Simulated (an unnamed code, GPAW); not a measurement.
## TiS (model structure) sheet: optical absorption

Aim: how much light one layer of TiS (model structure) absorbs, and at which energies. The cell was made here by substitution or stacking, whether or not such a phase is known. The cell is first relaxed with the unnamed code.

Method: DFT, PBE, plane-wave PAW (GPAW data sets), scalar-relativistic, RPA, optical limit, in GPAW 26.7.0.

Most raw output is cut from this account.

## 1. Set-up

The cell holds 4 atoms: 2 Ti and 2 S. Cell: a = 4.670 Å, b = 4.296 Å, c = 30.104 Å, α = 90.0°, β = 90.0°, γ = 90.0°. All Sn replaced by Ti in a single layer of SnS. Vacuum lies along c. The height across the vacuum is the one that the program set for its solve, not the one typed.

## 2. Relaxation

Spectra hang on bond lengths, so the cell is first brought to its minimum.

This step: DFT, PBE, plane-wave PAW, default files, scalar-relativistic, relaxation (unnamed code).

Input file input.yaml:

```yaml
crystal:
  lattice:
    - [4.66970738, 0.0, 0.0]
    - [0.0, 4.2958291, 0.0]
    - [0.0, 0.0, 18.92544]
  atoms:
    - { symbol: Ti, position: [0.0, 0.0, 0.58327526] }
    - { symbol: Ti, position: [0.5, 0.5, 0.41672474] }
    - { symbol: S, position: [0.0991, 0.0, 0.43572629] }
    - { symbol: S, position: [0.5991, 0.5, 0.56427371] }
  periodic: [true, true, false]
kpoints:
  mp_grid: { grid: [5, 5, 1] }
scf:
  occupations: { method: fermi_dirac, width: 0.05 }
hamiltonian:
  xc: pbe
output:
  forces: true
  stress: true
relax:
  f_tol: 0.02
  max_steps: 50
  cell: {}
```

Command:

```
> dft run input.yaml --threads 1 --pin off --max-ram 4096MiB --backend cpu --events-out ev --progress --plain --runs-dir out
```

The job ended after 2.6 min (1 thread of Intel Xeon Platinum 8488C (Sapphire Rapids), shared host; peak memory 0.73 GiB).

With the open boundary the program solves in a cell lengthened to 30.1 Å along the normal; volumes below are of that cell.

The steps of the relaxation:

```
step  energy less that of the first step (eV)  largest force component (eV/Å)  volume (Å³)
   1                                   0.0000                          2.5802       603.90
   2                                  -1.5024                          2.3797       586.01
   3                                  -2.8578                          1.7560       568.75
   4                                  -3.9323                          1.0477       547.88
   5                                  -4.6885                          0.7578       525.92
   6                                  -5.1553                          0.2995       503.56
   7                                  -5.4530                          0.1572       471.36
   8                                  -5.5678                          0.2740       437.63
   9                                  -5.7347                          0.4952       412.13
  10                                  -6.4326                          1.3795       383.78
  11                                  -7.4908                          1.0188       357.51
  12                                  -8.0732                          0.5800       339.56
  13                                  -8.2128                          0.1571       331.72
  14                                  -8.2185                          0.0596       330.59
  15                                  -8.2188                          0.0815       328.61
  16                                  -8.2195                          0.0243       329.80
  17                                  -8.2195                          0.0009       329.52
 18*                                  -8.2162                          0.0012       329.52
```

Relaxation steps marked * repeat the geometry before them on a plane-wave basis chosen anew for their cell, so energy and pressure can jump there.

The run keeps the 4 symmetry operations that it works with, so distortions that break them were not tested.

```
cell as run  before  after   change
      a (Å)   4.670  3.308  -29.1 %
      b (Å)   4.296  3.308  -23.0 %
```

The atoms that moved most (Å, along periodic axes as changes of fractional coordinates times the final cell, across vacuum about the mean position):

```
atom      dx     dy      dz  length
 Ti1   0.164  0.000  -0.732   0.750
 Ti2   0.164  0.000   0.732   0.750
  S4  -0.164  0.000   0.437   0.467
  S3  -0.164  0.000  -0.437   0.467
```

Final coordinates:

```xyz
4
Lattice="3.3085 0.0000 0.0000 0.0000 3.3084 0.0000 0.0000 0.0000 30.1041" Properties=species:S:1:pos:R:3
Ti    0.1639    0.0000   10.3072
Ti    1.8182    1.6542    8.6183
S     0.1639    0.0000    7.8091
S     1.8182    1.6542   11.1163
```

The relaxation ends with a largest force component of 0.0012 eV/Å.

## 3. Ground state

First the ground state: is it a metal or has it a gap?

This step: DFT, PBE, plane-wave PAW (GPAW data sets), scalar-relativistic, ground state (GPAW 26.7.0).

The cell differs from the one that the last finished run ended in (c 30.104 → 18.925 Å).

Input file gs.py:

```python
from ase import Atoms
from ase.dft.bandgap import bandgap
from gpaw import GPAW, PW, FermiDirac

atoms = Atoms(['Ti', 'Ti', 'S', 'S'],
              cell=[[3.308465742122, 0.000000000000, 0.000000000000],
                    [0.000000000000, 3.308465742122, 0.000000000000],
                    [0.000000000000, 0.000000000000, 18.925440000000]],
              scaled_positions=[[0.049548481100, 0.000000000000, 0.544620009600],
                                [0.549548481100, 0.500000000000, 0.455379990400],
                                [0.049548481100, 0.000000000000, 0.412625172300],
                                [0.549548481100, 0.500000000000, 0.587374827700]],
              pbc=[True, True, False])
atoms.calc = GPAW(mode=PW(450), xc='PBE', kpts={'size': (7, 7, 1), 'gamma': True},
                  occupations=FermiDirac(0.05), maxiter=150, txt='gs.txt')
print('energy (eV)', atoms.get_potential_energy())
print('Fermi level (eV)', atoms.calc.get_fermi_level())
print('valence electrons', atoms.calc.get_number_of_electrons())
print('gap (eV)', bandgap(atoms.calc, output=None)[0])
print('direct gap (eV)', bandgap(atoms.calc, direct=True, output=None)[0])
atoms.calc.write('gs.gpw')
```

Command:

```
> OMP_NUM_THREADS=1 python gs.py
```

Read-outs, printed or worked out from the files:

| Quantity | Value |
| --- | --- |
| energy | -26.70 eV |
| Fermi energy | 0.2760 eV |
| electrons | 36 |

There are states at the Fermi level within the smearing, so the occupations stay smeared and the carriers get a Drude term.

## 4. Bands for the response

At the fixed density, many empty bands are solved on the mesh of the response, since the spectrum sums over them.

This step: DFT, PBE, plane-wave PAW (GPAW data sets), scalar-relativistic, bands at fixed density (GPAW 26.7.0).

Input file nscf.py:

```python
from ase.dft.bandgap import bandgap
from gpaw import GPAW, FermiDirac

calc = GPAW('gs.gpw').fixed_density(kpts={'size': (20, 20, 1), 'gamma': True}, nbands=64, convergence={'bands': 58},
                                    occupations=FermiDirac(0.05), txt='nscf.txt')
print('gap (eV)', bandgap(calc, output=None)[0])
print('direct gap (eV)', bandgap(calc, direct=True, output=None)[0])
print('top band over the Fermi level (eV)', min(calc.get_eigenvalues(kpt=k)[57] for k in range(len(calc.get_ibz_k_points()))) - calc.get_fermi_level())
calc.write('full.gpw', mode='all')
```

Command:

```
> OMP_NUM_THREADS=1 python nscf.py
```

## 5. Dielectric function, RPA

Transitions between filled and empty bands, summed over the zone, give the optical response, so mesh, band count and broadening shape it.

The induced potential is part of this response.

This step: DFT, PBE, plane-wave PAW (GPAW data sets), scalar-relativistic, RPA, optical limit (GPAW 26.7.0).

Input file df.py:

```python
from gpaw.response.df import DielectricFunction

df = DielectricFunction('full.gpw', frequencies={'type': 'nonlinear', 'domega0': 0.03, 'omega2': 8},
                        ecut=50,
                        eta=0.15,
                        nbands=58,
                        truncation='2D',
                        rate=0.03,
                        txt='df.txt')
for direction in ['x', 'y', 'z']:
    df.get_polarizability(xc='RPA', direction=direction, filename=f'df_{direction}.csv')
```

Command:

```
> OMP_NUM_THREADS=1 python df.py
```

Read-outs, printed or worked out from the files:

- strongest absorbance peak: 5.620 eV
- peak absorbance: 14.44 %

Some rows of df_x.csv (energy; Re and Im without local fields; Re and Im with them):

```text
0.000000, 14310.240796, -0.000000, 14309.852081, -0.000000
0.460735, -53.890516, 13.893565, -54.264361, 13.903584
0.943989, -5.760171, 5.581026, -6.228300, 5.442446
1.451455, -1.922067, 10.756649, -1.953567, 10.213435
1.984998, -3.778827, 4.471060, -3.807035, 4.541346
2.546682, -0.584562, 2.136361, -0.821191, 2.195750
3.138794, 1.190821, 2.496992, 0.816387, 2.450255
3.763875, 1.257785, 3.061067, 0.780438, 2.819478
4.424758, 1.895340, 3.211054, 1.576357, 2.787531
5.124608, 1.266155, 4.030254, 1.338812, 3.457536
5.866977, -0.708967, 4.149366, -0.566689, 4.119241
6.655862, -0.517754, 2.732580, -0.614550, 2.605559
7.495775, -1.008493, 1.963685, -1.021783, 1.903171
8.391833, -0.551947, 2.200311, -0.600261, 2.109633
9.349861, -0.434910, 1.675675, -0.741743, 1.530987
10.376517, -0.488559, 2.080347, -0.713799, 1.482164
11.479449, -1.215403, 1.689741, -0.970463, 1.283564
12.667487, -1.238974, 1.174757, -0.859080, 0.947479
13.950874, -1.159929, 0.808539, -0.819173, 0.734491
```

Table of absorbance of the free sheet, E ∥ x or y by photon energy; read off at these points:

```
photon energy (eV)  absorbance of the free sheet, E ∥ x or y (%)
             0.500                                          3.44
             0.750                                          2.36
             1.000                                          3.50
             1.250                                          6.12
             1.500                                          8.63
             1.750                                          7.47
             2.000                                          5.31
             2.250                                          3.99
             2.500                                          3.45
             2.750                                          3.65
             3.000                                          4.26
             3.250                                          5.15
             3.500                                          5.99
             3.750                                          6.32
             4.000                                          6.08
             4.250                                          6.39
             4.500                                          7.90
             4.750                                          8.95
             5.000                                          9.54
             5.250                                          11.0
             5.500                                          13.7
             5.615                                          14.4
             5.750                                          13.8
             6.000                                          13.0
             6.250                                          11.3
             6.500                                          9.84
             6.750                                          10.6
             7.000                                          11.3
             7.250                                          9.39
             7.500                                          8.30
             7.750                                          7.90
             8.000                                          8.57
             8.250                                          9.42
             8.454                                          10.2
             8.500                                          10.2
             8.750                                          8.94
             9.000                                          8.71
             9.250                                          8.31
             9.500                                          8.26
             9.750                                          8.31
            10.000                                          9.03
            10.250                                          9.07
            10.500                                          9.02
            10.750                                          9.60
            10.808                                          9.65
            11.000                                          9.11
            11.250                                          8.49
            11.500                                          8.46
            11.750                                          7.45
            12.000                                          7.39
            12.250                                          7.22
            12.500                                          7.26
            12.750                                          7.06
            13.000                                          6.84
            13.250                                          6.03
            13.500                                          6.23
            13.750                                          6.27
            14.000                                          5.95
            14.250                                          5.51
            14.500                                          5.45
            14.750                                          5.38
            15.000                                          5.05
```

The Im polarisability per area has structure finer than the step of the table below, so its rows give means over 0.5 eV, whole bins alone (the curve runs from 0.305 to 15.1 eV). Peaks (eV: height): E ∥ x or y 1.45: 10.2, 5.61: 4.76; E ∥ z 10.31: 0.198, 12.18: 0.212, 13.43: 0.202.

Im polarisability per area against photon energy; means over each step:

```
photon energy (eV)  E ∥ x or y (Å)  E ∥ z (Å)
               1.0            5.94    0.00280
               1.5            9.05    0.00354
               2.0            4.70    0.00625
               2.5            2.35    0.00788
               3.0            2.35    0.00682
               3.5            2.80    0.00693
               4.0            2.57    0.00652
               4.5            2.95    0.00744
               5.0            3.39     0.0130
               5.5            4.36     0.0195
               6.0            3.85     0.0215
               6.5            2.77     0.0257
               7.0            2.72     0.0409
               7.5            1.93     0.0487
               8.0            1.84     0.0636
               8.5            2.01     0.0903
               9.0            1.65      0.107
               9.5            1.50      0.147
              10.0            1.53      0.167
              10.5            1.51      0.175
              11.0            1.44      0.154
              11.5            1.23      0.167
              12.0            1.04      0.197
              12.5           0.981      0.199
              13.0           0.870      0.174
              13.5           0.769      0.193
              14.0           0.708      0.175
              14.5           0.627      0.170
```

The Re polarisability per area by photon energy:

```
photon energy (eV)  E ∥ x or y (Å)  E ∥ z (Å)
               0.5           -45.6      0.380
               1.0           -4.70      0.381
               1.5           -2.74      0.383
               2.0           -3.72      0.386
               2.5           -1.04      0.385
               3.0           0.565      0.388
               3.5           0.959      0.393
               4.0           0.817      0.397
               4.5            1.59      0.408
               5.0            1.24      0.417
               5.5           0.959      0.424
               6.0          -0.849      0.429
               6.5          -0.927      0.446
               7.0           -1.03      0.456
               7.5           -1.02      0.468
               8.0          -0.554      0.479
               8.5          -0.776      0.496
               9.0          -0.824      0.501
               9.5          -0.723      0.495
              10.0          -0.592      0.487
              10.5          -0.685      0.436
              11.0          -0.929      0.458
              11.5          -0.980      0.466
              12.0          -0.887      0.477
              12.5          -0.864      0.445
              13.0          -0.907      0.453
              13.5          -0.775      0.457
              14.0          -0.821      0.468
              14.5          -0.737      0.518
              15.0          -0.707      0.562
```

## 6. Results

```yaml
strongest_absorbance_peak: 5.62 eV
peak_absorbance: 14.4 %
```

At this level (PBE, RPA) the TiS sheet is metallic or nearly so and absorbs 4.0 % of green light at normal incidence. In the base run the highest peak of the absorbance, the carriers’ rise at the lowest energies apart, is 14.4 % of normally incident light, at 5.62 eV (E ∥ x, up to 15 eV). The carriers' damping of 0.03 eV is typed, not computed; it shapes the response at the lowest energies. The run has no spin polarisation; magnetic order or correlation, untested here, could change the spectrum. The sum runs over mesh points, so small or evenly spaced maxima can still be ripples of the mesh. The curves end at 15 eV, about where the summed bands run out. GPAW gives the polarisability directly, with the Coulomb interaction cut off across the sheet. In this version of GPAW the matrix elements of the optical limit are incomplete, which can lower ε − 1 by up to a tenth where first-row anions or d states rule, and shift it by more in d metals. GPAW's carrier term has the form −ωp²/(ω + i·rate)², which damps like twice the rate and fails at low energy, so the curves leave the lowest energies out.

[Machine, clock and banner lines and Python warnings are left out of the logs.]

[Logs are printed without paths, hosts, clocks, repeated set-up lines and the standing remarks that a program may print on its own settings, such as how far it seeks lower states.]

[Hosts, paths, dates, database ids (printed as entryN), source tags and the programs' standing remarks are cut or masked in the printed files.]
